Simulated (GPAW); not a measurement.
# Energy-loss spectra of PbO (Litharge) at finite momentum

What would EELS show for PbO (Litharge) at finite q? The cell comes from an older database entry, whose edges can differ from later determinations, mostly by under a per cent.

Program: GPAW 26.7.0. Level of theory: DFT, LDA, plane-wave PAW (GPAW data sets), scalar-relativistic, linear-response TDDFT with the ALDA kernel, finite momentum transfer. Results are calculated unless marked as measured.

Most raw output is cut from this account.

The database entry behind the starting cell differs from later determinations by our own check (an axis about 0.4 % long against later determinations), so it need not match the best structure at ambient conditions.

## (1) Set-up

The structure is tetragonal, space group P4/nmm (No. 129). The conventional cell has a = 3.990 Å, b = 3.990 Å, c = 5.010 Å, α = 90.00°, β = 90.00°, γ = 90.00°. Nearest to Pb lie 4 O at 2.33 Å. Nearest to O lie 4 Pb at 2.33 Å. Farther neighbours and most contacts between anions are not listed.

As a file:

```
Pb O
1.0
     3.99000    0.00000    0.00000
     0.00000    3.99000    0.00000
     0.00000    0.00000    5.01000
Pb O
2 2
Direct
  0.50000 0.00000 0.76000
  0.00000 0.50000 0.24000
  0.50000 0.50000 0.00000
  0.00000 0.00000 0.00000
```

## (2) Ground state

The self-consistent density comes first; it also tells whether there is a gap, which decides the occupations and the need for a Drude term.

This step: DFT, LDA, plane-wave PAW (GPAW data sets), scalar-relativistic, ground state (GPAW 26.7.0).

gs.py

```python
from ase import Atoms
from ase.dft.bandgap import bandgap
from gpaw import GPAW, PW, FermiDirac

atoms = Atoms(['Pb', 'Pb', 'O', 'O'],
              cell=[[3.990000000000, 0.000000000000, 0.000000000000],
                    [0.000000000000, 3.990000000000, 0.000000000000],
                    [0.000000000000, 0.000000000000, 5.010000000000]],
              scaled_positions=[[0.500000000000, 0.000000000000, 0.760000000000],
                                [0.000000000000, 0.500000000000, 0.240000000000],
                                [0.500000000000, 0.500000000000, 0.000000000000],
                                [0.000000000000, 0.000000000000, 0.000000000000]],
              pbc=[True, True, True])
atoms.calc = GPAW(mode=PW(400), xc='LDA', kpts={'size': (6, 6, 5), 'gamma': True},
                  occupations=FermiDirac(0.05), maxiter=150, txt='gs.txt')
print('energy (eV)', atoms.get_potential_energy())
print('Fermi level (eV)', atoms.calc.get_fermi_level())
print('valence electrons', atoms.calc.get_number_of_electrons())
print('gap (eV)', bandgap(atoms.calc, output=None)[0])
print('direct gap (eV)', bandgap(atoms.calc, direct=True, output=None)[0])
atoms.calc.write('gs.gpw')
```

The run is started by

```sh
$ OMP_NUM_THREADS=1 python gs.py
```

Elapsed: 19 s, on 1 thread of Arm Neoverse V1, shared host; peak memory 0.16 GiB.

Numbers from this step:

```
energy                 : -21.49 eV
Fermi energy           : 5.765 eV
gap on the k-mesh      : 1.053 eV
direct gap on the mesh : 2.005 eV
electrons              : 40
```

There is a gap, 1.05 eV on this mesh (points off the mesh can give less).

## (3) Bands for the response

At the fixed density, many empty bands are solved on the mesh of the response, since the spectrum sums over them.

This step: DFT, LDA, plane-wave PAW (GPAW data sets), scalar-relativistic, bands at fixed density (GPAW 26.7.0).

nscf.py

```python
from ase.dft.bandgap import bandgap
from gpaw import GPAW, FermiDirac

calc = GPAW('gs.gpw').fixed_density(kpts={'size': (8, 8, 6), 'gamma': True}, nbands=65, convergence={'bands': 59},
                                    occupations=FermiDirac(0.001), txt='nscf.txt')
print('gap (eV)', bandgap(calc, output=None)[0])
print('direct gap (eV)', bandgap(calc, direct=True, output=None)[0])
print('top band over the Fermi level (eV)', min(calc.get_eigenvalues(kpt=k)[58] for k in range(len(calc.get_ibz_k_points()))) - calc.get_fermi_level())
calc.write('full.gpw', mode='all')
```

The run is started by

```sh
$ OMP_NUM_THREADS=1 python nscf.py
```

Wall time 2.2 min (1 thread); peak memory 0.26 GiB.

Read-outs, printed or worked out from the files:

```
gap on the k-mesh : 1.042 eV
```

## (4) Loss with ALDA

ALDA on top of RPA lets exchange and correlation respond too.

This step: DFT, LDA, plane-wave PAW (GPAW data sets), scalar-relativistic, linear-response TDDFT with the ALDA kernel, finite momentum transfer (GPAW 26.7.0).

eels.py

```python
import numpy as np
from gpaw.response.df import DielectricFunction

df = DielectricFunction('full.gpw', frequencies={'type': 'nonlinear', 'domega0': 0.03, 'omega2': 8},
                        ecut=50,
                        eta=0.1,
                        nbands=59,
                        txt='df.txt')
for i, q_c in enumerate([[0.0000000000, 0.0000000000, 0.3333333333], [0.0000000000, 0.0000000000, 0.5000000000]]):
    df.get_eels_spectrum(xc='ALDA', q_c=np.array(q_c), filename=f'eels_{i}.csv')
```

The run is started by

```sh
$ OMP_NUM_THREADS=1 python eels.py
```

It took 31 s on 1 thread; peak memory 0.9 GiB.

Numbers from this step:

```
centre of weight of the strongest loss peak in the window : 12.42 eV
```

The loss function −Im 1/ε(q,E) has structure finer than the step of the table below, so its rows give means over 1 eV, whole bins alone (the curve runs from 0 to 28.7 eV). Peaks (eV: height): q = 0.42 Å⁻¹ 8.8: 0.665, 12.4: 1.15, 16.9: 0.840, 19.9: 0.746, 23.6: 0.873, 24.7: 0.819; q = 0.63 Å⁻¹ 10.0: 0.724, 11.4: 0.960, 11.9: 1.01, 17.2: 0.661, 23.4: 0.918.

The momentum lies along (0.00, 0.00, 1.00); shown as far as the bands summed reach, 29 eV. The loss function −Im 1/ε(q,E) by energy loss; means over each step:

```csv
energy loss (eV),q = 0.42 Å⁻¹,q = 0.63 Å⁻¹
1,0.00165,0.00165
2,0.0129,0.0150
3,0.0353,0.0375
4,0.0594,0.0626
5,0.163,0.159
6,0.193,0.152
7,0.199,0.194
8,0.356,0.340
9,0.562,0.460
10,0.573,0.579
11,0.715,0.752
12,0.979,0.909
13,0.943,0.831
14,0.690,0.639
15,0.583,0.580
16,0.642,0.453
17,0.723,0.620
18,0.543,0.544
19,0.628,0.635
20,0.696,0.672
21,0.589,0.641
22,0.644,0.653
23,0.684,0.748
24,0.765,0.775
25,0.694,0.723
26,0.528,0.550
27,0.439,0.459
28,0.495,0.511
```

## (5) Loss at finite momentum

The inverse dielectric function at finite momentum is what electrons and inelastic X-rays measure.

This step: DFT, LDA, plane-wave PAW (GPAW data sets), scalar-relativistic, RPA, finite momentum transfer (GPAW 26.7.0).

eels.py

```python
import numpy as np
from gpaw.response.df import DielectricFunction

df = DielectricFunction('full.gpw', frequencies={'type': 'nonlinear', 'domega0': 0.03, 'omega2': 8},
                        ecut=50,
                        eta=0.1,
                        nbands=59,
                        txt='df.txt')
for i, q_c in enumerate([[0.1666666667, 0.1666666667, 0.1666666667], [0.3333333333, 0.3333333333, 0.3333333333], [0.5000000000, 0.5000000000, 0.5000000000]]):
    df.get_eels_spectrum(xc='RPA', q_c=np.array(q_c), filename=f'eels_{i}.csv')
```

The run is started by

```sh
$ OMP_NUM_THREADS=1 python eels.py
```

Run time: 1.9 s. Hardware: 1 thread; peak memory 0.27 GiB.

The run ended with an error.

The program's message: “ValueError: Requested k-point is not on the grid. Please check that your q-points of interest are commensurate with the k-point grid.”

## (6) Summary of results

| Property | Result |
| --- | --- |
| centre of weight of the strongest loss peak in the window (loss with ALDA, q = 0.42 per Å) | 12.4 eV |

In words: At q = 0.42 Å⁻¹ the loss function has distinct maxima near 12.4 eV, 16.8 eV, 23.6 eV and 24.6 eV. Heights and fine structure depend on the k-mesh and the broadening typed. Spin-orbit coupling is left out although heavy atoms are present. The window ends at 29 eV, and stronger loss can lie above it. Excitons are missing, and the LDA gap shifts the onset of loss. Besides steps told in other documents, this task had 1 step that the program refused or didn't finish; those not told in a step above aren't shown.

[Machine, clock and banner lines and Python warnings are left out of the logs.]

[Logs are printed without paths, hosts, clocks, repeated set-up lines and the standing remarks that a program may print on its own settings, such as how far it seeks lower states.]

[Hosts, paths, dates, database ids (printed as entryN), source tags and the programs' standing remarks are cut or masked in the printed files.]
